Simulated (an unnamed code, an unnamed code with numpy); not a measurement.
# Strain and the band edges of TiO2 (Rutile), part 2 of 2

Wanted: volume and shear deformation potentials of TiO2 (Rutile), with elastic constants from the same runs. The cell was relaxed beforehand at this level; its volume lies 0.6 % under that of the starting entry.

unnamed code; DFT PBEsol, scalar-relativistic, plane waves, PAW; PAW set soft_1.

So far. Step 5 (Strained cell: uniform, -0.5 %): The pressure is 3.64 GPa.

**9. Strained cell: along z, -0.5 %**

The same strain reversed: the difference of the two runs gives the linear term.

The cell differs from the one that the last finished run ended in (c 2.954 → 2.924 Å).

Contents of input.yaml:

```yaml
crystal:
  lattice:
    - [4.591557563, 0.0, 0.0]
    - [0.0, 4.591557563, 0.0]
    - [0.0, 0.0, 2.9243450395]
  atoms:
    - { symbol: Ti, position: [0.0, 0.0, 0.0] }
    - { symbol: Ti, position: [0.5, 0.5, 0.5] }
    - { symbol: O, position: [0.3044241433, 0.3044241433, 0.0] }
    - { symbol: O, position: [0.1955758567, 0.8044241433, 0.5] }
    - { symbol: O, position: [0.6955758567, 0.6955758567, 0.0] }
    - { symbol: O, position: [0.8044241433, 0.1955758567, 0.5] }
kpoints:
  mp_grid: { grid: [4, 4, 6] }
hamiltonian:
  xc: pbesol
  pseudopotentials: { kind: paw, paw: { folder: soft_1 }, xc_functional: pbe }
scf:
  occupations: { method: gaussian, width: 0.01 }
  n_extra_bands: 9
output:
  forces: true
  stress: true
  eigenvalues: true
  eigenstates:
    kpoints:
      - [0.0, 0.0, 0.0]
      - [0.5, 0.5, 0.0]
      - [0.0, 0.5, 0.5]
      - [0.5, 0.0, 0.5]
      - [0.0, 0.0, 0.0]
  write_potential: true
  volumetric_format: npy
basis:
  ecutwfc: 600.0
relax:
  adjacent_minimum: "off"
  f_tol: 0.002
  max_steps: 30
```

Started as:

```sh
$ dft run input.yaml --threads 4 --pin off --max-ram 16384MiB --backend cpu --events-out ev --progress --plain --runs-dir out
```

Numbers of over 12 decimals in the logs are rounded to 6 here.

The program printed:

```text
[...]
Crystal: 6 atoms, lattice volume = 61.652 Å³
Basis set: ecut = 600 eV, 2047 PW (Γ), exchange–correlation on 80×80×48 points (8 copies of the dense FFT grid, shifted against one another)
Bands: 33, of which v1, the nominal top of the filled ones, is band 24 counted from 1 (23 counted from 0)
Symmetry: 16 space group operations
[...]
--- Relaxed structure (3 steps of the walk, 3 accepted, 0 SCFs on fresh bases) ---
  F+E_penalty+E_count = -7199.64100341 eV   max|allowed force component| = 1.115e-5 eV/Å
  atoms:
    - { symbol: Ti, position: [0, 0, 0] }
    - { symbol: Ti, position: [0.5, 0.5, 0.500000] }
    - { symbol: O, position: [0.304197, 0.304197, 0] }
    - { symbol: O, position: [0.195803, 0.804197, 0.500000] }
    - { symbol: O, position: [0.695803, 0.695803, 0] }
    - { symbol: O, position: [0.804197, 0.195803, 0.500000] }
[key lines of the parts left out:]
SCF converged after 5 iterations
Free energy (F): -7199.641003 eV
Fermi energy:    10.036058 eV
P = ⅓ Tr σ = 1.4028 GPa (14.028 kbar)
```

Run time: 3.9 s. Hardware: 4 threads of Arm Neoverse V1, shared host; peak memory 0.44 GiB; 14 s of CPU time.

From the run's Fermi level; bands 1 to 24 are filled. Levels at the listed points:

```
 k1   k2   k3  band 22 (eV)  band 23 (eV)  band 24 (eV)  band 25 (eV)  band 26 (eV)  band 27 (eV)
  0    0    0        -1.384        -1.384       -0.9413        0.9413         1.211         1.543
0.5  0.5    0         -2.19        -2.019        -2.019        0.9721        0.9721         1.665
  0  0.5  0.5        -3.026        -1.989        -1.989        0.9879        0.9879         2.416
0.5    0  0.5        -3.026        -1.989        -1.989        0.9879        0.9879         2.416
  0    0    0        -1.384        -1.384       -0.9413        0.9413         1.211         1.543
```

**10. Deformation potentials**

Levels of different cells share no zero. Differences between bands need none; single edges are taken against the potential at the nuclei and a deep semicore band.

This step: DFT PBEsol, scalar-relativistic, plane waves, PAW; PAW set soft_1 (unnamed code with numpy post-processing).

This step gave:

```
modulus for uniform scaling (Voigt)     : 233.2 GPa
conduction volume potential             : 1.842 eV, from the deepest semicore band
valence volume potential                : 2.71 eV, from the deepest semicore band
longitudinal constants                  : 278, 278, 500.7 GPa, along x, y and z of the run's Cartesian frame, ions relaxed
effective acoustic potentials           : 3.13, 4.79 eV, electrons and holes, as the scattering model takes them: the volume part, with a shear part where a uniaxial potential or b and d were obtained; below cubic symmetry the r.m.s. over the strain directions that were run, each counted once
bulk modulus                            : 223.7 GPa
volume deformation potential of the gap : -0.868 eV, dE_gap/dlnV
pressure coefficient of the gap         : 2.4 meV/GPa
```

Central differences at +-0.005; hydro per unit volume strain; mean over a degenerate set; potential at the nuclei: smooth potential under a Gaussian of 0.2 Å, mean over atoms; neither reference gives absolute potentials. Deformation, by row:

| strain | band | point | kx (Å⁻¹) | ky (Å⁻¹) | kz (Å⁻¹) | dE/d(strain), from the electrostatic potential at the nuclei (eV) | the same from the deepest semicore band (eV) | lowest branch less the mean (eV) | highest branch less the mean (eV) |
| --- | --- | --- | --- | --- | --- | --- | --- | --- | --- |
| hydro | conduction | Γ | 0 | 0 | 0 | 0.271 | 1.842 | - | - |
| hydro | conduction | M | -0.684 | -0.684 | 0 | 0.36 | 1.931 | 0 | 0 |
| hydro | conduction | R | 0 | -0.684 | -1.069 | -0.148 | 1.423 | 0 | 0 |
| hydro | valence | Γ | 0 | 0 | 0 | 1.139 | 2.71 | - | - |
| xx | conduction | Γ | 0 | 0 | 0 | -0.53 | 0.558 | - | - |
| xx | conduction | M | -0.684 | -0.684 | 0 | -0.807 | 0.282 | 0 | 0 |
| xx | conduction | R | 0 | -0.684 | -1.069 | 0.887 | 1.976 | 0 | 0 |
| xx | conduction | R | -0.684 | 0 | -1.069 | -1.839 | -0.75 | 0 | 0 |
| xx | valence | Γ | 0 | 0 | 0 | -0.37 | 0.719 | - | - |
| zz | conduction | Γ | 0 | 0 | 0 | 1.853 | 4.397 | - | - |
| zz | conduction | M | -0.684 | -0.684 | 0 | 2.689 | 5.233 | 0 | 0 |
| zz | conduction | R | 0 | -0.684 | -1.069 | 0.497 | 3.041 | 0 | 0 |
| zz | valence | Γ | 0 | 0 | 0 | 4.189 | 6.733 | - | - |

One per cent more volume, by uniform scaling, moves the gap of 1.87 eV by -9 meV.

**11. Summary of results**

| Item | Value |
| --- | --- |
| modulus for uniform scaling (Voigt) | 233.2 GPa |
| conduction volume potential | 1.842 eV, from the deepest semicore band |
| valence volume potential | 2.71 eV, from the deepest semicore band |
| longitudinal constants | 278, 278, 500.7 GPa, along x, y and z of the run's Cartesian frame, ions relaxed |
| effective acoustic potentials | 3.13, 4.79 eV, electrons and holes, as the scattering model takes them: the volume part, with a shear part where a uniaxial potential or b and d were obtained; below cubic symmetry the r.m.s. over the strain directions that were run, each counted once |
| bulk modulus | 223.7 GPa |
| volume deformation potential of the gap | -0.868 eV, dE_gap/dlnV |
| pressure coefficient of the gap | 2.4 meV/GPa |

The gap changes by -0.87 eV per unit of uniform volume strain, and by 2 meV per GPa of hydrostatic pressure. Uniform shrinking of the cell opens the gap. Differences between bands need no reference. Shifts of a single edge depend on the reference, and neither one used here is absolute. The PAW files were made for PBE, whichever functional acts on the valence electrons. Below cubic symmetry pressure strains the axes unequally, so the pressure coefficient is built from the potentials along the axes and differs from −a/B.

Computed beside measured:

| quantity | measured | PBEsol |
| --- | --- | --- |
| lattice constant a (Å) | 4.594 | 4.592 (-0.1 %) |
| lattice constant c (Å) | 2.959 | 2.939 (-0.7 %) |
| band gap (least gap) (eV) | 3.03 | 1.87 (-1.16 eV) |

Measured values from arxiv:2005.06543 (2020) and arxiv:1612.05679 (2016).

**Verdict.** The lattice constant a is off by -0.1 %: good agreement. The lattice constant c is off by -0.7 %: good agreement. The band gap is off by -1.16 eV: a clear miss. Local and semilocal functionals usually give gaps below the measured ones. Zero-point and thermal motion shift the measured gap. The grades are ours: good and fair within 0.7 and 1.5 % for the lattice constant a and 0.8 and 2 % for the lattice constant c. Zero-point motion and thermal expansion are not in the computed lattice constants.

[Launcher and loader lines and one remark on files are left out of these logs.]

[Logs are printed without paths, hosts, clocks, repeated set-up lines and the standing remarks that a program may print on its own settings, such as how far it seeks lower states.]

[Hosts, paths, dates, database ids (printed as entryN), source tags and the programs' standing remarks are cut or masked in the printed files.]
